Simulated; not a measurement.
**Magnetic state of ZrNi5 from several starts**

Does ZrNi5 prefer parallel or opposed moments?

Method: PBEsol; plane-wave spin-polarised DFT, collinear, default PAW files, self-consistent single point.

The database entry behind the starting cell has ideal inner coordinates that were not refined, so it need not match the best structure at ambient conditions.

### Step 1. Starting point

The structure is cubic, space group F-43m (No. 216). The conventional cell has a = 6.702 Å, b = 6.702 Å, c = 6.702 Å, α = 90.00°, β = 90.00°, γ = 90.00°. Nearest to Zr lie 16 Ni at 2.78 to 2.90 Å. Nearest to Ni lie 12 Ni at 2.78 Å and 4 Zr at 2.90 Å. Nearest to Ni lie 9 Ni at 2.37 to 2.78 Å and 3 Zr at 2.78 Å. Farther neighbours are not listed.

### Step 2. Order 1, typed as ferro +++++

The first start has every moment pointing the same way.

File input.yaml:

```yaml
crystal:
  lattice:
    - [0.0, 3.351, 3.351]
    - [3.351, 0.0, 3.351]
    - [3.351, 3.351, 0.0]
  atoms:
    - { symbol: Zr, position: [0.0, 0.0, 0.0] }
    - { symbol: Ni, position: [0.25, 0.25, 0.25], spin: 1.0 }
    - { symbol: Ni, position: [0.625, 0.625, 0.625], spin: 1.0 }
    - { symbol: Ni, position: [0.125, 0.625, 0.625], spin: 1.0 }
    - { symbol: Ni, position: [0.625, 0.625, 0.125], spin: 1.0 }
    - { symbol: Ni, position: [0.625, 0.125, 0.625], spin: 1.0 }
magnetization:
  spin_polarized: true
kpoints:
  mp_grid: { grid: [10, 10, 10] }
hamiltonian:
  xc: pbesol
scf:
  occupations: { method: fermi_dirac, width: 0.05 }
  lower_state_search: "off"
checkpoint:
  write: ground.run
  compress: false
  write_wavefunctions: false
  write_every: 100000
```

Started as:

```bash
$ dft run input.yaml --threads 4 --pin off --max-ram 8192MiB --backend cpu --events-out ev --progress --plain --runs-dir out
```

Numbers of over 12 decimals in the logs are rounded to 6 here.

The log of the run:

```text
Engine: dft, aarch64-unknown-linux-gnu
Pseudopotentials: kind: paw
Pseudopotential: Zr, paw, valence charge 12, recommended cutoff 420 eV (normal), Zr.paw
Pseudopotential: Ni, paw, valence charge 18, recommended cutoff 420 eV (normal), Ni.paw
Functional definition: PBEsol
  exchange = pbesol_x
  correlation = pbesol_c
Crystal: 6 atoms, lattice volume = 75.258 Å³
Basis set: ecut = 420 eV, 1459 PW (Γ)
Bands: 65, of which v1, the nominal top of the filled ones, is band 51 counted from 1 (50 counted from 0)
Symmetry: 24 space group operations
Space group: F-43m (ITA 216), of the structure as read, at distance tolerance 4.2e-5 Å
Magnetic group: BNS 216.74 (UNI 1576), of the structure as read, at distance tolerance 4.2e-5 Å
k-points: 47 of 1000 (time reversal used)
Non-local potential: Zr, projectors of the file, l = 0: 3, l = 1: 2, l = 2: 2, l = 3: 2
Non-local potential: Ni, projectors of the file, l = 0: 3, l = 1: 2, l = 2: 3, l = 3: 1
PAW form: soft (Blöchl's): semilocal exchange-correlation on the pseudo side does not see the compensation charge
PAW frozen core: Zr, regenerated for the run's functional, and the local potential with it (the file was generated under x = pbe(κ = 0.804, μ = 0.219515), c = pbe(β = 0.066725))
PAW frozen core: Ni, regenerated for the run's functional, and the local potential with it (the file was generated under x = pbe(κ = 0.804, μ = 0.219515), c = pbe(β = 0.066725))
PAW one-centre angular grid: Zr, 590 points (default); XC on 64 Gauss nodes
PAW one-centre angular grid: Ni, 590 points (default); XC on 64 Gauss nodes
Initial density: superposition of atomic densities (chi_scale 0.1, normalization cell, long waves kept (reshape's long-wave potential 0.00 eV rms))
Starting moments: Σ|m| = 5 μB on 5 of 6 sites
Initial wavefunctions: pseudopotential atomic-orbital guess
Functional: x = pbesol(κ = 0.804, μ = 0.123457), c = pbesol(β = 0.046)
iter 1 solved again at ethr=1.80e-3 eV; its pass at ethr=3.10e-3 eV (dr2=1.83e0 eV) is discarded
SCF iter   1: F=—  HF=-33155.338324 eV  |F-HF|=—  |Δ(HF+E_count)|=         —  Δρ=7.27e-2 (↑7.27e-2 ↓4.01e-2)  dr2=1.85e0  dr2_m=1.71e0  M=2.204 μB ∫|m|=2.837 μB  β_m=0.30  ethr=1.80e-3  ⟨swp⟩=1.6  Hψ=25687  notcnv=0
preconditioner: auto → Kerker (q_TF=auto, 2.870 Å⁻¹)  [metal: Δε(μ)=0.005 eV  Ē_g=9.907 eV  σ=0.050 eV  W_gap=0.03  n_scr=26 (ndim 8)  ℏωp=33.2 eV  f_vac=0.000  D(μ)=7.33/eV (n_scr^D=112)]
spin=Collinear: Kerker preconditioning applied to the charge; magnetization (m = ρ↑ − ρ↓) channel mixes plain (no charge-response kernel on spin).
SCF iter   2: F=—  HF=-33155.322507 eV  |F-HF|=—  |Δ(HF+E_count)|=   1.58e-2  Δρ=6.85e-2 (↑3.99e-2 ↓6.85e-2)  dr2=2.04e0  dr2_m=1.56e0  M=1.701 μB ∫|m|=2.350 μB  β_m=0.30  ethr=1.80e-3  ⟨swp⟩=2.1  Hψ=9524  notcnv=0  defer=1
SCF iter   3: F=—  HF=-33155.402128 eV  |F-HF|=—  |Δ(HF+E_count)|=   7.96e-2  Δρ=5.30e-2 (↑3.09e-2 ↓5.30e-2)  dr2=2.09e0  dr2_m=8.97e-1  M=1.733 μB ∫|m|=2.397 μB  β_m=0.30  ethr=1.80e-3  ⟨swp⟩=2.0  Hψ=7869  notcnv=0  defer=517
SCF iter   4: F=—  HF=-33155.415125 eV  |F-HF|=—  |Δ(HF+E_count)|=   1.30e-2  Δρ=3.51e-2 (↑2.91e-2 ↓3.51e-2)  dr2=5.39e-1  dr2_m=5.52e-1  M=1.548 μB ∫|m|=2.172 μB  β_m=0.30  ethr=1.80e-3  ⟨swp⟩=2.0  Hψ=6284  notcnv=0  defer=522
SCF iter   5: F=—  HF=-33155.403110 eV  |F-HF|=—  |Δ(HF+E_count)|=   1.20e-2  Δρ=2.19e-2 (↑2.19e-2 ↓2.17e-2)  dr2=1.50e-2  dr2_m=3.20e-1  M=1.499 μB ∫|m|=2.106 μB  β_m=0.30  ethr=5.28e-4  ⟨swp⟩=2.6  Hψ=9623  notcnv=0  defer=525
SCF iter   6: F=—  HF=-33155.423045 eV  |F-HF|=—  |Δ(HF+E_count)|=   1.99e-2  Δρ=1.98e-2 (↑1.56e-2 ↓1.98e-2)  dr2=1.70e-2  dr2_m=2.15e-1  M=1.427 μB ∫|m|=2.005 μB  β_m=0.30  ethr=1.47e-5  ⟨swp⟩=2.3  Hψ=11042  notcnv=0  defer=525
SCF iter   7: F=—  HF=-33155.435117 eV  |F-HF|=—  |Δ(HF+E_count)|=   1.21e-2  Δρ=1.60e-2 (↑1.60e-2 ↓1.30e-2)  dr2=7.35e-3  dr2_m=1.45e-1  M=1.369 μB ∫|m|=1.924 μB  β_m=0.30  ethr=1.47e-5  ⟨swp⟩=2.0  Hψ=8079  notcnv=0  defer=525
SCF iter   8: F=—  HF=-33155.444708 eV  |F-HF|=—  |Δ(HF+E_count)|=   9.59e-3  Δρ=1.31e-2 (↑1.31e-2 ↓1.17e-2)  dr2=1.45e-3  dr2_m=1.06e-1  M=1.307 μB ∫|m|=1.835 μB  β_m=0.30  ethr=7.21e-6  ⟨swp⟩=1.9  Hψ=7083  notcnv=0  defer=525
SCF iter   9: F=—  HF=-33155.451072 eV  |F-HF|=—  |Δ(HF+E_count)|=   6.36e-3  Δρ=1.10e-2 (↑1.10e-2 ↓1.06e-2)  dr2=1.70e-4  dr2_m=8.06e-2  M=1.247 μB ∫|m|=1.750 μB  β_m=0.30  ethr=1.42e-6  ⟨swp⟩=2.3  Hψ=8162  notcnv=0  defer=525
[...]
spin-set hold released at iteration 10 (site moments contracting): the magnetisation degrees of freedom join the quasi-Newton model from the next iteration; the mixer history was flushed
[...]
SCF iter  14: F=—  HF=-33155.475936 eV  |F-HF|=—  |Δ(HF+E_count)|=   7.43e-3  Δρ=3.29e-3 (↑3.29e-3 ↓1.49e-3)  dr2=1.84e-3  dr2_m=3.81e-3  M=0.750 μB ∫|m|=1.026 μB  β_m=0.59  ethr=1.00e-7  ⟨swp⟩=2.8  Hψ=12925  notcnv=0  defer=525
SCF iter  15: F=—  HF=-33155.477891 eV  |F-HF|=—  |Δ(HF+E_count)|=   1.96e-3  Δρ=1.44e-3 (↑1.44e-3 ↓1.16e-3)  dr2=3.35e-4  dr2_m=1.12e-3  M=0.646 μB ∫|m|=0.858 μB  β_m=0.79  ethr=1.00e-7  ⟨swp⟩=2.4  Hψ=11182  notcnv=0  defer=525
SCF iter  16: F=—  HF=-33155.479309 eV  |F-HF|=—  |Δ(HF+E_count)|=   1.42e-3  Δρ=5.51e-4 (↑5.51e-4 ↓3.08e-4)  dr2=2.67e-4  dr2_m=4.73e-5  M=0.518 μB ∫|m|=0.653 μB  β_m=0.90  ethr=1.00e-7  ⟨swp⟩=2.9  Hψ=11886  notcnv=0  defer=525
SCF iter  17: F=—  HF=-33155.479387 eV  |F-HF|=—  |Δ(HF+E_count)|=   7.74e-5  Δρ=8.12e-4 (↑1.21e-4 ↓8.12e-4)  dr2=4.52e-4  dr2_m=1.01e-4  M=0.496 μB ∫|m|=0.618 μB  β_m=0.95  ethr=1.00e-7  ⟨swp⟩=2.0  Hψ=9876  notcnv=0  defer=525
SCF iter  18: F=—  HF=-33155.479446 eV  |F-HF|=—  |Δ(HF+E_count)|=   5.93e-5  Δρ=1.25e-3 (↑4.40e-4 ↓1.25e-3)  dr2=1.70e-3  dr2_m=1.52e-4  M=0.482 μB ∫|m|=0.600 μB  β_m=0.97  ethr=1.00e-7  ⟨swp⟩=2.1  Hψ=7679  notcnv=0  defer=525  recentre
SCF iter  19: F=—  HF=-33155.479395 eV  |F-HF|=—  |Δ(HF+E_count)|=   5.08e-5  Δρ=2.80e-4 (↑1.46e-4 ↓2.80e-4)  dr2=3.43e-5  dr2_m=2.49e-5  M=0.481 μB ∫|m|=0.597 μB  β_m=0.99  ethr=1.00e-7  ⟨swp⟩=2.0  Hψ=7673  notcnv=0  defer=525
SCF iter  20: F=—  HF=-33155.479434 eV  |F-HF|=—  |Δ(HF+E_count)|=   3.87e-5  Δρ=2.43e-4 (↑1.77e-4 ↓2.43e-4)  dr2=1.13e-4  dr2_m=9.00e-7  M=0.466 μB ∫|m|=0.576 μB  β_m=0.89  ethr=3.36e-8  ⟨swp⟩=2.0  Hψ=8804  notcnv=0  defer=525
SCF iter  21: F=—  HF=-33155.479431 eV  |F-HF|=—  |Δ(HF+E_count)|=   3.00e-6  Δρ=1.18e-4 (↑9.19e-5 ↓1.18e-4)  dr2=2.84e-5  dr2_m=1.46e-7  M=0.464 μB ∫|m|=0.573 μB  β_m=0.86  ethr=3.36e-8  ⟨swp⟩=1.0  Hψ=5585  notcnv=0  defer=525
SCF iter  22: F=—  HF=-33155.479430 eV  |F-HF|=—  |Δ(HF+E_count)|=   1.00e-6  Δρ=1.68e-5 (↑1.59e-5 ↓1.68e-5)  dr2=7.11e-7  dr2_m=1.89e-9  M=0.462 μB ∫|m|=0.571 μB  β_m=0.87  ethr=2.78e-8  ⟨swp⟩=1.0  Hψ=5585  notcnv=0  defer=525
SCF iter  23: F=-33155.479430 eV  HF=-33155.479430 eV  |F-HF|=2.60e-8  |Δ(HF+E_count)|=   1.06e-8  Δρ=3.34e-6 (↑3.34e-6 ↓3.21e-6)  dr2=2.69e-8  dr2_m=2.87e-10  M=0.461 μB ∫|m|=0.570 μB  ethr=9.80e-11  ⟨swp⟩=1.9  Hψ=15154  notcnv=0
SCF 1 converged in 23 iterations: F = -33155.479430 eV  dr2 = 2.69e-8
  greatest PAW one-centre occupation: 1.001 electrons in one spin orbital (limit 2), on the Ni atom at site 1 (counted from 0), in its partial waves of l = 1
SCF converged after 23 iterations
Magnetization: 0.4611 μB (51.2306 up, 50.7694 down)
Absolute magnetization: 0.5706 μB (∫|ρ↑−ρ↓|, with the PAW one-centre terms)
Spin contamination: 0.0127 ħ² per cell (⟨S²⟩ above its minimum at these occupations)
Per-site moments (μB) at R_I (Å): [(-0.015168, 1.146132), (0.232771, 1.146132), (0.069975, 0.977425), (0.069975, 0.977425), (0.069975, 0.977425), (0.069975, 0.977425)]
Free energy (F): -33155.479430 eV
Harris-Foulkes:  -33155.479430 eV  (|F-HF|=2.60e-8)
Internal energy: -33155.417692 eV  (E = F + TS)
E sigma→0 (E₀):  -33155.448561 eV
Entropy (-TS):   -0.061738 eV (-10.290 meV/atom)
Fermi energy:    17.097319 eV
--- Per-component energies (eV) ---
  E_band       = -1545.699307
  E_kinetic    = 1750.556225
  E_local      = -19572.665268  (includes V_loc(G=0)·N_el)
  E_nonlocal   = 3261.243548
  E_hartree    = 8226.522927
  E_xc         = -584.236668
  E_vxc        = -738.782620  (∫ρ·V_xc dr)
  E_paw        = -10874.386021  (= ΣΔE_a)
  E_vpaw       = -2699.086593  (= ΣTr[D̂ρ^β])
  E_aug_tail   = 0.002388  (compensation charges beyond the density's cutoff)
  E_ewald      = -15363.606988
  E_core_change = 1.152165  (= ΣΔE_core)
  E_smearing   = -0.061738  (= −TS)
  E_closure    = 0.000000  (closes the sum)
  Σ components = -33155.479430   (vs F -33155.479430, Δ=0.00e0)
```

Elapsed: 23 s, on 4 threads of Arm Neoverse V2, shared host; peak memory 0.59 GiB.

The column dr2 measures how far the density is from self-consistency, as an energy; F and HF (Harris–Foulkes) agree once it is small.

Site moment by atom:

```csv
atom,site moment (μB)
Zr1,-0.015
Ni2,0.233
Ni3,0.070
Ni4,0.070
Ni5,0.070
Ni6,0.070
```

The run ends ferromagnetic, with moments up to 0.233 μB; some typed moments fell under 0.15 μB.

### Step 3. Start 2: ferri +++−−

Opposed moments come next; the k mesh has the same density, so that energies compare.

input.yaml: that of step 2 with these lines changed.

```diff
@@ -10,4 +10,4 @@
     - { symbol: Ni, position: [0.125, 0.625, 0.625], spin: 1.0 }
-    - { symbol: Ni, position: [0.625, 0.625, 0.125], spin: 1.0 }
-    - { symbol: Ni, position: [0.625, 0.125, 0.625], spin: 1.0 }
+    - { symbol: Ni, position: [0.625, 0.625, 0.125], spin: -1.0 }
+    - { symbol: Ni, position: [0.625, 0.125, 0.625], spin: -1.0 }
 magnetization:
```

The log of the run:

```text
[...]
Crystal: 6 atoms, lattice volume = 75.258 Å³
Basis set: ecut = 420 eV, 1459 PW (Γ)
Bands: 65, of which v1, the nominal top of the filled ones, is band 51 counted from 1 (50 counted from 0)
Symmetry: 4 space group operations
[...]
k-points: 171 of 1000 (time reversal used)
[...]
Starting moments: Σ|m| = 5 μB on 5 of 6 sites
[...]
SCF iter  28: F=-33155.479430 eV  HF=-33155.479430 eV  |F-HF|=2.52e-9  |Δ(HF+E_count)|=   1.61e-9  Δρ=1.62e-6 (↑1.62e-6 ↓8.18e-7)  dr2=2.06e-9  dr2_m=3.71e-10  M=0.461 μB ∫|m|=0.570 μB  ethr=4.89e-11  ⟨swp⟩=1.0  Hψ=43890  notcnv=0
SCF 1 converged in 28 iterations: F = -33155.479430 eV  dr2 = 2.06e-9
[...]
SCF converged after 28 iterations
Magnetization: 0.4610 μB (51.2305 up, 50.7695 down)
Absolute magnetization: 0.5704 μB (∫|ρ↑−ρ↓|, with the PAW one-centre terms)
[...]
Per-site moments (μB) at R_I (Å): [(-0.015162, 1.146132), (0.232681, 1.146132), (0.069959, 0.977425), (0.069959, 0.977425), (0.069949, 0.977425), (0.069949, 0.977425)]
Free energy (F): -33155.479430 eV
[...]
Internal energy: -33155.417690 eV  (E = F + TS)
E sigma→0 (E₀):  -33155.448560 eV
Entropy (-TS):   -0.061740 eV (-10.290 meV/atom)
Fermi energy:    17.097331 eV
[...]
```

Wall time 1.8 min (4 threads); peak memory 1.3 GiB.

Site moment by atom:

```csv
atom,site moment (μB)
Zr1,-0.015
Ni2,0.233
Ni3,0.070
Ni4,0.070
Ni5,0.070
Ni6,0.070
```

The run ends ferromagnetic, with moments up to 0.233 μB; some typed moments fell under 0.15 μB.

### Step 4. Order 3, typed as antiferro q=(0,0,1/2) +−+−−+−+−+

Wavevectors q are in fractions of the reciprocal vectors of the first cell as typed.

This order needs a doubled cell of 12 atoms.

input.yaml, the sections that differ from step 3:

```yaml
crystal:
  lattice:
    - [0.0, 3.351, 3.351]
    - [3.351, 0.0, 3.351]
    - [6.702, 6.702, 0.0]
  atoms:
    - { symbol: Zr, position: [0.0, 0.0, 0.0] }
    - { symbol: Zr, position: [0.0, 0.0, 0.5] }
    - { symbol: Ni, position: [0.25, 0.25, 0.125], spin: 1.0 }
    - { symbol: Ni, position: [0.25, 0.25, 0.625], spin: -1.0 }
    - { symbol: Ni, position: [0.625, 0.625, 0.3125], spin: 1.0 }
    - { symbol: Ni, position: [0.625, 0.625, 0.8125], spin: -1.0 }
    - { symbol: Ni, position: [0.125, 0.625, 0.3125], spin: -1.0 }
    - { symbol: Ni, position: [0.125, 0.625, 0.8125], spin: 1.0 }
    - { symbol: Ni, position: [0.625, 0.625, 0.0625], spin: -1.0 }
    - { symbol: Ni, position: [0.625, 0.625, 0.5625], spin: 1.0 }
    - { symbol: Ni, position: [0.625, 0.125, 0.3125], spin: -1.0 }
    - { symbol: Ni, position: [0.625, 0.125, 0.8125], spin: 1.0 }
kpoints:
  mp_grid: { grid: [10, 10, 5] }
# magnetization, hamiltonian, scf, checkpoint: as in step 3
```

The log of the run:

```text
[...]
Crystal: 12 atoms, lattice volume = 150.516 Å³
Basis set: ecut = 420 eV, 2935 PW (Γ)
Bands: 129, of which v1, the nominal top of the filled ones, is band 102 counted from 1 (101 counted from 0)
Symmetry: 2 space group operations
[...]
k-points: 141 of 500 (time reversal used)
[...]
Starting moments: Σ|m| = 10 μB on 10 of 12 sites
[...]
Free energy (F): -66310.956683 eV
[...]
Internal energy: -66310.824740 eV  (E = F + TS)
E sigma→0 (E₀):  -66310.890712 eV
Entropy (-TS):   -0.131944 eV (-10.995 meV/atom)
Fermi energy:    17.087002 eV
[...]
[key lines of the parts left out:]
SCF converged after 33 iterations
Magnetization: 0.0000 μB (102.0000 up, 102.0000 down)
```

Run time: 3.7 min. Hardware: 4 threads; peak memory 2.9 GiB; 15 min of CPU time.

The site moment vanishes on all atoms.

The run ends non-magnetic by the rule used here (no moment over 0.15 μB; the largest is 0.000), 0.181 meV an atom above the first run in free energy.

### Step 5. Run 4 (antiferro q=(0,0,1/2) +−+−+−−++−)

A self-consistent run from these starting moments shows which magnetic state they lead to.

This order needs a doubled cell of 12 atoms.

input.yaml, the sections that differ from step 4:

```yaml
crystal:
  lattice:
    - [0.0, 3.351, 3.351]
    - [3.351, 0.0, 3.351]
    - [6.702, 6.702, 0.0]
  atoms:
    - { symbol: Zr, position: [0.0, 0.0, 0.0] }
    - { symbol: Zr, position: [0.0, 0.0, 0.5] }
    - { symbol: Ni, position: [0.25, 0.25, 0.125], spin: 1.0 }
    - { symbol: Ni, position: [0.25, 0.25, 0.625], spin: -1.0 }
    - { symbol: Ni, position: [0.625, 0.625, 0.3125], spin: 1.0 }
    - { symbol: Ni, position: [0.625, 0.625, 0.8125], spin: -1.0 }
    - { symbol: Ni, position: [0.125, 0.625, 0.3125], spin: 1.0 }
    - { symbol: Ni, position: [0.125, 0.625, 0.8125], spin: -1.0 }
    - { symbol: Ni, position: [0.625, 0.625, 0.0625], spin: -1.0 }
    - { symbol: Ni, position: [0.625, 0.625, 0.5625], spin: 1.0 }
    - { symbol: Ni, position: [0.625, 0.125, 0.3125], spin: 1.0 }
    - { symbol: Ni, position: [0.625, 0.125, 0.8125], spin: -1.0 }
# magnetization, kpoints, hamiltonian, scf, checkpoint: as in step 4
```

The log of the run:

```text
[...]
Crystal: 12 atoms, lattice volume = 150.516 Å³
Basis set: ecut = 420 eV, 2935 PW (Γ)
Bands: 129, of which v1, the nominal top of the filled ones, is band 102 counted from 1 (101 counted from 0)
Symmetry: 6 space group operations
[...]
k-points: 58 of 500 (time reversal used)
[...]
Starting moments: Σ|m| = 10 μB on 10 of 12 sites
[...]
Free energy (F): -66310.956683 eV
[...]
Internal energy: -66310.824739 eV  (E = F + TS)
E sigma→0 (E₀):  -66310.890711 eV
Entropy (-TS):   -0.131944 eV (-10.995 meV/atom)
Fermi energy:    17.087006 eV
[...]
[key lines of the parts left out:]
SCF converged after 31 iterations
Magnetization: 0.0000 μB (102.0000 up, 102.0000 down)
```

The job ended after 83 s (4 threads; peak memory 1.6 GiB).

The run ends non-magnetic by the rule used here (no moment over 0.15 μB; the largest is 0.000), 0.181 meV an atom above the first run in free energy.

### Step 6. Start 5: antiferro q=(0,1/2,1/2) +−+−+−−+−+

The density is converged from the given moments; the state reached depends on that start.

The cell is doubled to 12 atoms to hold this order.

This run holds the same structure in another cell (b 4.739 → 9.478 Å, c 9.478 → 8.208 Å, α 60.0 → 30.0°, β 60.0 → 54.7°).

input.yaml, the sections that differ from step 5:

```yaml
crystal:
  lattice:
    - [0.0, 3.351, 3.351]
    - [6.702, 0.0, 6.702]
    - [6.702, 3.351, 3.351]
  atoms:
    - { symbol: Zr, position: [0.0, 0.0, 0.0] }
    - { symbol: Zr, position: [0.0, 0.5, 0.0] }
    - { symbol: Ni, position: [0.25, 0.0, 0.25], spin: 1.0 }
    - { symbol: Ni, position: [0.25, 0.5, 0.25], spin: -1.0 }
    - { symbol: Ni, position: [0.625, 0.0, 0.625], spin: 1.0 }
    - { symbol: Ni, position: [0.625, 0.5, 0.625], spin: -1.0 }
    - { symbol: Ni, position: [0.125, 0.0, 0.625], spin: 1.0 }
    - { symbol: Ni, position: [0.125, 0.5, 0.625], spin: -1.0 }
    - { symbol: Ni, position: [0.625, 0.25, 0.125], spin: -1.0 }
    - { symbol: Ni, position: [0.625, 0.75, 0.125], spin: 1.0 }
    - { symbol: Ni, position: [0.625, 0.75, 0.625], spin: -1.0 }
    - { symbol: Ni, position: [0.625, 0.25, 0.625], spin: 1.0 }
kpoints:
  mp_grid: { grid: [10, 5, 10] }
# magnetization, hamiltonian, scf, checkpoint: as in step 5
```

The log of the run:

```text
[...]
Crystal: 12 atoms, lattice volume = 150.516 Å³
Basis set: ecut = 420 eV, 2935 PW (Γ)
Bands: 129, of which v1, the nominal top of the filled ones, is band 102 counted from 1 (101 counted from 0)
Symmetry: 8 space group operations
[...]
k-points: 63 of 500 (time reversal used)
[...]
Starting moments: Σ|m| = 10 μB on 10 of 12 sites
[...]
Free energy (F): -66310.956686 eV
[...]
Internal energy: -66310.824742 eV  (E = F + TS)
E sigma→0 (E₀):  -66310.890714 eV
Entropy (-TS):   -0.131944 eV (-10.995 meV/atom)
Fermi energy:    17.087009 eV
[...]
[key lines of the parts left out:]
SCF converged after 26 iterations
Magnetization: 0.0000 μB (102.0000 up, 102.0000 down)
```

The job ended after 69 s (4 threads; peak memory 1.7 GiB).

The run ends non-magnetic by the rule used here (no moment over 0.15 μB; the largest is 0.000), 0.181 meV an atom above the first run in free energy.

### Step 7. Energies of the orders

Lowest of the starts tried; no proof of the ground state; magnetic atoms are those with over 0.1 μB in the lowest state with moments; «order kept» is no where a typed moment turned over or fell under 0.15 μB. Ranking, by row:

```csv
typed order,final state,order kept,energy over the lowest (meV an atom),energy (meV a magnetic atom),largest moment (μB),net moment (μB a cell),atoms
ferri +++--,ferromagnetic,no,0,0,0.233,0.461,6
ferro +++++,ferromagnetic,no,0,0,0.233,0.461,6
"antiferro q=(0,1/2,1/2) +-+-+--+-+",non-magnetic,no,0.181,1.087,0,0,12
"antiferro q=(0,0,1/2) +-+-+--++-",non-magnetic,no,0.181,1.088,0,0,12
"antiferro q=(0,0,1/2) +-+--+-+-+",non-magnetic,no,0.181,1.088,0,0,12
```

### Step 8. Outcome

```
lowest state found                : ferromagnetic (typed ferri +++−−)
largest site moment in that state : 0.233 μB
net moment a cell in that state   : 0.46 μB
next state                        : non-magnetic, 1.09 meV a magnetic atom higher
```

Of the runs that finished, the ferromagnetic state from the start «ferri +++−−» lies lowest, with moments up to 0.233 μB, 1.1 meV a magnetic atom below the next, a non-magnetic state. That difference is the free energy gained by forming the moments at this smearing; at zero width it is larger. These are free energies at a smearing of 0.05 eV; extrapolated to zero width the step to the next state is 3.20 meV a magnetic atom.

To bear in mind: Only free energies at a smearing of 0.05 eV are compared; with states at the Fermi level the differences shift at zero width. Only 2 distinct end states were reached, which is no proof of the ground state: further patterns and wavevectors are not in the ranking. The cell is a database entry; whether it is the phase that this substance takes at low temperature was not checked, so the results belong to this structure alone. The program's own search for lower states was off in the run that this rests on.

[Logs and program files are shortened in this print: banners, set-up blocks, solver, clock and traceback lines can be left out without a mark of their own.]

[Logs are printed without paths, hosts, clocks, repeated set-up lines and the standing remarks that a program may print on its own settings, such as how far it seeks lower states.]

[Hosts, paths, dates, database ids (printed as entryN), source tags and the programs' standing remarks are cut or masked in the printed files.]

[Where a cell is said to come from a database of computed structures, the database is the Materials Project.]
